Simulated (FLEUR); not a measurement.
# Magnetic state of GdSF from several starts, part 2 of 3

Aim: find out whether GdSF carries moments, and which collinear order costs least.

FLEUR MaX-R8.1; PBE with U = 6 eV on Gd f; all-electron FLAPW, Dirac cores, scalar-relativistic bands.

So far, largest spin moment in the muffin-tin sphere (μB): step 2 (run 1 (ferro ++)) 7.03.

### Step 3. Start 2: antiferro +-

Another pattern of signs weighs the neighbour shells otherwise.

inp.xml reads:

```
<?xml version="1.0" encoding="UTF-8" standalone="no"?>
<fleurInput fleurInputVersion="0.39">
   <comment>
      GdSF
   </comment>
   <calculationSetup>
      <cutoffs Kmax="3.64" Gmax="10.9" GmaxXC="10.9" numbands="0"/>
      <scfLoop itmax="130" minDistance="0.0001" maxIterBroyd="15" imix="Anderson" alpha="0.05" precondParam="0.0" spinf="2.0" sdNocoIR="T"/>
      <coreElectrons ctail="T" frcor="F" kcrel="0" coretail_lmax="0"/>
      <xcFunctional name="pbe" relativisticCorrections="F"/>
      <magnetism jspins="2"/>
      <soc l_soc="F" theta="0.0" phi="0.0" spav="F"/>
      <expertModes spex="0" secvar="F"/>
      <geometryOptimization l_f="F" forcealpha="1.0" forcemix="BFGS" epsdisp="0.00001" epsforce="0.00001"/>
      <ldaU l_linMix="F" mixParam="0.05" spinf="1.0"/>
   </calculationSetup>
   <cell>
      <bzIntegration valenceElectrons="62.0" mode="hist" fermiSmearingEnergy="0.00110248">
         <kPointListSelection listName="default-1"/>
         <xi:include xmlns:xi="http://www.w3.org/2001/XInclude" href="kpts.xml"> </xi:include>
      </bzIntegration>
      <xi:include xmlns:xi="http://www.w3.org/2001/XInclude" href="sym.xml"> </xi:include>
      <bulkLattice scale="1.0">
         <bravaisMatrix>
            <row-1>    7.2370841393806193     0.0000000000000000     0.0000000000000000</row-1>
            <row-2>    0.0000000000000000     7.2370841393806193     0.0000000000000000</row-2>
            <row-3>    0.0000000000000000     0.0000000000000000    12.9501041592713388</row-3>
         </bravaisMatrix>
      </bulkLattice>
   </cell>
   <atomSpecies>
      <species name="Gadolinium7.001" element="Gd" atomicNumber="64">
         <mtSphere radius="2.8" gridPoints="925" logIncrement="0.014"/>
         <atomicCutoffs lmax="10" lnonsphr="8"/>
         <electronConfig flipSpins="F">
            <coreConfig>(1s1/2) (2s1/2) (2p1/2) (2p3/2) (3s1/2) (3p1/2) (3p3/2) (4s1/2) (3d3/2) (3d5/2) (4p1/2) (4p3/2) (4d3/2) (4d5/2)</coreConfig>
            <valenceConfig>(5s1/2) (5p1/2) (5p3/2) (6s1/2) (4f5/2) (4f7/2) (5d3/2) (5d5/2)</valenceConfig>
            <stateOccupation state="(4f5/2)" spinUp="2.5005" spinDown="0.4995"/>
            <stateOccupation state="(4f7/2)" spinUp="4.0" spinDown="0.0"/>
            <stateOccupation state="(5d3/2)" spinUp="0.4" spinDown="0.0"/>
            <stateOccupation state="(5d5/2)" spinUp="0.6" spinDown="0.0"/>
         </electronConfig>
         <energyParameters s="6" p="6" d="5" f="4"/>
         <ldaU l="3" U="6.0" J="0.0" l_amf="F"/>
         <lo type="SCLO" l="0" n="5" eDeriv="0"/>
         <lo type="SCLO" l="1" n="5" eDeriv="0"/>
      </species>
      <species name="Gadolinium-7.001" element="Gd" atomicNumber="64">
         <mtSphere radius="2.8" gridPoints="925" logIncrement="0.014"/>
         <atomicCutoffs lmax="10" lnonsphr="8"/>
         <electronConfig flipSpins="F">
            <coreConfig>(1s1/2) (2s1/2) (2p1/2) (2p3/2) (3s1/2) (3p1/2) (3p3/2) (4s1/2) (3d3/2) (3d5/2) (4p1/2) (4p3/2) (4d3/2) (4d5/2)</coreConfig>
            <valenceConfig>(5s1/2) (5p1/2) (5p3/2) (6s1/2) (4f5/2) (4f7/2) (5d3/2) (5d5/2)</valenceConfig>
            <stateOccupation state="(4f5/2)" spinUp="0.4995" spinDown="2.5005"/>
            <stateOccupation state="(4f7/2)" spinUp="0.0" spinDown="4.0"/>
            <stateOccupation state="(5d3/2)" spinUp="0.0" spinDown="0.4"/>
            <stateOccupation state="(5d5/2)" spinUp="0.0" spinDown="0.6"/>
         </electronConfig>
         <energyParameters s="6" p="6" d="5" f="4"/>
         <ldaU l="3" U="6.0" J="0.0" l_amf="F"/>
         <lo type="SCLO" l="0" n="5" eDeriv="0"/>
         <lo type="SCLO" l="1" n="5" eDeriv="0"/>
      </species>
      <species name="Sulfur (S)" element="S" atomicNumber="16">
         <mtSphere radius="2.44" gridPoints="807" logIncrement="0.015"/>
         <atomicCutoffs lmax="10" lnonsphr="8"/>
         <electronConfig flipSpins="F">
            <coreConfig>(1s1/2) (2s1/2) (2p1/2) (2p3/2)</coreConfig>
            <valenceConfig>(3s1/2) (3p1/2) (3p3/2)</valenceConfig>
            <stateOccupation state="(3p1/2)" spinUp="0.666667" spinDown="0.666667"/>
            <stateOccupation state="(3p3/2)" spinUp="1.333333" spinDown="1.333333"/>
         </electronConfig>
         <energyParameters s="3" p="3" d="3" f="4"/>
      </species>
      <species name="Fluorine (F)" element="F" atomicNumber="9">
         <mtSphere radius="1.65" gridPoints="547" logIncrement="0.02"/>
         <atomicCutoffs lmax="6" lnonsphr="4"/>
         <electronConfig flipSpins="F">
            <coreConfig>(1s1/2)</coreConfig>
            <valenceConfig>(2s1/2) (2p1/2) (2p3/2)</valenceConfig>
            <stateOccupation state="(2p1/2)" spinUp="0.833333" spinDown="0.833333"/>
            <stateOccupation state="(2p3/2)" spinUp="1.666667" spinDown="1.666667"/>
         </electronConfig>
         <energyParameters s="2" p="2" d="3" f="4"/>
      </species>
   </atomSpecies>
   <atomGroups>
      <atomGroup species="Gadolinium7.001">
         <relPos label="                   1">1.000/2.000 .0000000000 .2295000000</relPos>
         <force calculate="T" relaxXYZ="TTT"/>
      </atomGroup>
      <atomGroup species="Gadolinium-7.001">
         <relPos label="                   2">.0000000000 1.000/2.000 -.2295000000</relPos>
         <force calculate="T" relaxXYZ="TTT"/>
      </atomGroup>
      <atomGroup species="Sulfur (S)">
         <relPos label="                   3">1.000/2.000 .0000000000 -.3550000000</relPos>
         <force calculate="T" relaxXYZ="TTT"/>
      </atomGroup>
      <atomGroup species="Sulfur (S)">
         <relPos label="                   4">.0000000000 1.000/2.000 .3550000000</relPos>
         <force calculate="T" relaxXYZ="TTT"/>
      </atomGroup>
      <atomGroup species="Fluorine (F)">
         <relPos label="                   5">.0000000000 .0000000000 .0000000000</relPos>
         <relPos label="                   6">1.000/2.000 1.000/2.000 .0000000000</relPos>
         <force calculate="T" relaxXYZ="TTT"/>
      </atomGroup>
   </atomGroups>
   <output dos="F" band="F" slice="F">
      <bandDOS minEnergy="-.5*Htr" maxEnergy="0.5*Htr" sigma="0.015" storeEVData="T"/>
      <plotting iplot="0" polar="F">
         <plot TwoD="T" vec1="  1.0  0.0  0.0" vec2="  0.0  1.0  0.0" vec3="  0.0  0.0  1.0" zero="  0.0  0.0  0.0" file="plot"/>
      </plotting>
      <moessbauerParams electricFieldGradient="F" isomerShift="F" coreHyperfine="F" valenceHyperfine="F"/>
   </output>
</fleurInput>
```

crystal.txt reads:

```
GdSF
&input film=F cartesian=F /
3.82970000000  0.00000000000  0.00000000000
0.00000000000  3.82970000000  0.00000000000
0.00000000000  0.00000000000  6.85290000000
1.8897261246
1.0 1.0 1.0

6
64 0.50000000000  0.00000000000  0.22950000000 : 7.001
64 0.00000000000  0.50000000000  0.77050000000 : -7.001
16 0.50000000000  0.00000000000  0.64500000000
16 0.00000000000  0.50000000000  0.35500000000
9 0.00000000000  0.00000000000  0.00000000000
9 0.50000000000  0.50000000000  0.00000000000

&kpt div1=6 div2=6 div3=6 gamma=T /
```

Run with:

```sh
$ OMP_NUM_THREADS=1 inpgen -f crystal.txt > inpgen.log  # inp.xml is then edited as shown
$ OMP_NUM_THREADS=1 mpirun -n 2 fleur_MPI > fleur.log
```

The log of the run:

```text
[banner, memory and clock lines left out]
Welcome to FLEUR        (www.flapw.de)
      MaX-Release 8.1          (www.max-centre.eu)

 ========== k-point set info ==========
 Selected k-point list: default-1
 k-point list type: mesh
 6 x 6 x 6
 Number of k points: 40

 ------------Calculation Setup---------------------------
 Number of PE/node        :            2
 Number of OMP-threads    :            1
 k-points in parallel     :            2
 pe's per k-point         :            1
 No of k-point loops      :           20
 Eigenvalue solver        :       lapack
 Number of basis functions:          604
 Approximate size of matrices (H+S) per k-point:         0.011 GB
 Iteration:     1   Distance:      22.37902729 me/bohr^3
 Iteration:     2   Distance:      21.45923205 me/bohr^3
 Iteration:     3   Distance:      11.07139093 me/bohr^3
 Iteration:     4   Distance:       6.62775742 me/bohr^3
 Iteration:     5   Distance:       1.95171873 me/bohr^3
 Iteration:     6   Distance:       0.39385251 me/bohr^3
 Iteration:     7   Distance:       0.31790248 me/bohr^3
 Iteration:     8   Distance:       0.11783328 me/bohr^3
 Iteration:     9   Distance:       0.07043899 me/bohr^3
 Iteration:    10   Distance:       0.04301374 me/bohr^3
 Iteration:    11   Distance:       0.02120951 me/bohr^3
 Iteration:    12   Distance:       0.01670238 me/bohr^3
 Iteration:    13   Distance:       0.00487457 me/bohr^3
 Iteration:    14   Distance:       0.00162631 me/bohr^3
 Iteration:    15   Distance:       0.00117859 me/bohr^3
 Iteration:    16   Distance:       0.00104069 me/bohr^3
 Iteration:    17   Distance:       0.00051415 me/bohr^3
 Iteration:    18   Distance:       0.00024345 me/bohr^3
 Iteration:    19   Distance:       0.00007597 me/bohr^3

 ********************************************************************
 Run finished successfully
 Stop message:
   all done
 ********************************************************************

--- out.xml (last complete iteration) ---
<iteration numberForCurrentRun="   19" overallNumber="   19">
         [... left out ...]
         <bandgap value="1.2969681049" units="eV"/>
         <sumValenceSingleParticleEnergies value="-10.2587327790" units="Htr"/>
         <FermiEnergy value="0.2787506966" units="Htr"/>
         <valenceDensity>
            <mtCharges spin="1">
               <mtCharge atomType="1" total="11.4822335" s="1.0684245" p="3.0104987" d="0.3826142" f="7.0060864"/>
               <mtCharge atomType="2" total="4.4527765" s="1.0607338" p="2.9896282" d="0.3182075" f="0.0695299"/>
               <mtCharge atomType="3" total="2.6746151" s="0.8377715" p="1.8125691" d="0.0197251" f="0.0033241"/>
               <mtCharge atomType="4" total="2.6509878" s="0.8360896" p="1.7883021" d="0.0214949" f="0.0036642"/>
               <mtCharge atomType="5" total="3.1935086" s="0.8939583" p="2.2965446" d="0.0025783" f="0.0003520"/>
            </mtCharges>
            <mtCharges spin="2">
               <mtCharge atomType="1" total="4.4527765" s="1.0607338" p="2.9896282" d="0.3182075" f="0.0695299"/>
               <mtCharge atomType="2" total="11.4822335" s="1.0684245" p="3.0104987" d="0.3826142" f="7.0060864"/>
               <mtCharge atomType="3" total="2.6509878" s="0.8360896" p="1.7883021" d="0.0214949" f="0.0036642"/>
               <mtCharge atomType="4" total="2.6746151" s="0.8377715" p="1.8125691" d="0.0197251" f="0.0033241"/>
               <mtCharge atomType="5" total="3.1935086" s="0.8939583" p="2.2965446" d="0.0025783" f="0.0003520"/>
            </mtCharges>
            <spinDependentCharge spin="1" total="31.0000000" interstitial="3.3523700" mtSpheres="27.6476300"/>
            <spinDependentCharge spin="2" total="31.0000000" interstitial="3.3523700" mtSpheres="27.6476300"/>
            <totalCharge value="62.0000000000"/>
         </valenceDensity>
         [... left out ...]
         <magneticMomentsInMTSpheres units="muBohr">
            <globalMagMoment atomType="1" vec="0.00000   0.00000   7.02946"/>
            <localMagMoment atomType="1" vec="0.00000   0.00000   7.02946"/>
            <globalMagMoment atomType="2" vec="0.00000   0.00000  -7.02946"/>
            <localMagMoment atomType="2" vec="0.00000   0.00000  -7.02946"/>
            <globalMagMoment atomType="3" vec="0.00000   0.00000   0.02363"/>
            <localMagMoment atomType="3" vec="0.00000   0.00000   0.02363"/>
            <globalMagMoment atomType="4" vec="0.00000   0.00000  -0.02363"/>
            <localMagMoment atomType="4" vec="0.00000   0.00000  -0.02363"/>
            <globalMagMoment atomType="5" vec="0.00000   0.00000   0.00000"/>
            <localMagMoment atomType="5" vec="0.00000   0.00000   0.00000"/>
         </magneticMomentsInMTSpheres>
         [... left out ...]
         <totalEnergy value="   -23559.7409973041" units="Htr">
            <sumOfEigenvalues value="   -14427.9266105876">
               <coreElectrons value="-14417.6678778086"/>
               <valenceElectrons value="-10.2587327790"/>
            </sumOfEigenvalues>
            <densityCoulombPotentialIntegral value="-39284.6329030312"/>
            <densityEffectivePotentialIntegral value="-40032.6157387138"/>
            <chargeDenXCDenIntegral value="-573.1180122989"/>
            <FockExchangeEnergyValence value="0.0000000000"/>
            <FockExchangeEnergyCore value="0.0000000000"/>
         [... left out ...]
            <dftUCorrection value="-1.5463360669"/>
            <tkbTimesEntropy value="0.0000000000"/>
            <freeEnergy value="-23559.7409973041"/>
            <extrapolationTo0K value="-23559.7409973041"/>
         </totalEnergy>
         [... left out ...]
         <ldaUDensityMatrixConvergence>
            <distance spin="1" distance="0.000000"/>
            <distance spin="2" distance="0.000000"/>
         </ldaUDensityMatrixConvergence>
         <densityConvergence units="me/bohr^3">
            <chargeDensity spin="1" distance="0.0000522149"/>
            <chargeDensity spin="2" distance="0.0000522149"/>
            <overallChargeDensity distance="0.0000759651"/>
            <spinDensity distance="0.0000716582"/>
         </densityConvergence>
      </iteration>
```

It took 4.5 min on 2 MPI ranks of Arm Neoverse V1, shared host; peak memory 0.29 GiB; 8.9 min of CPU time.

Spin moment in the muffin-tin sphere by atom:

```
atom  spin moment in the muffin-tin sphere (μB)
 Gd1                                       7.03
 Gd2                                      -7.03
  S3                                       0.02
  S4                                      -0.02
  F5                                       0.00
  F6                                       0.00
```

Numbers from this step:

| Quantity | Value |
| --- | --- |
| free energy | -641093.2121 eV |
| program's band gap on this mesh (in a metal only a level spacing) | 1.297 eV |
| magnetization | 0 μB |
| final state | antiferromagnetic |

It lies 0.246 meV a seeded atom over the first start, and its largest moment is 7.03 μB against 7.03 μB.

### Step 4. Ranking

Free energies are divided by the number of seeded atoms.

Orders:

```
       start                                  final state  typed order kept  energy over the lowest (meV a seeded atom)  largest sphere moment (μB)  net moment (μB a primitive cell)  mesh matched  CPU time (s)
    ferro ++  ferromagnetic, with opposed induced moments               yes                                           0                       7.028                                14           yes         263.9
antiferro +-                            antiferromagnetic               yes                                      0.2458                       7.029                                 0           yes         534.9
```

(Continued in part 3 of 3.)

[Logs and program files are shortened in this print: banners, set-up blocks, solver, clock and traceback lines can be left out without a mark of their own.]

[Logs are printed without paths, hosts, clocks, repeated set-up lines and the standing remarks that a program may print on its own settings, such as how far it seeks lower states.]

[Hosts, paths, dates, database ids (printed as entryN), source tags and the programs' standing remarks are cut or masked in the printed files.]

[Where a cell is said to come from a database of computed structures, the database is the Materials Project.]
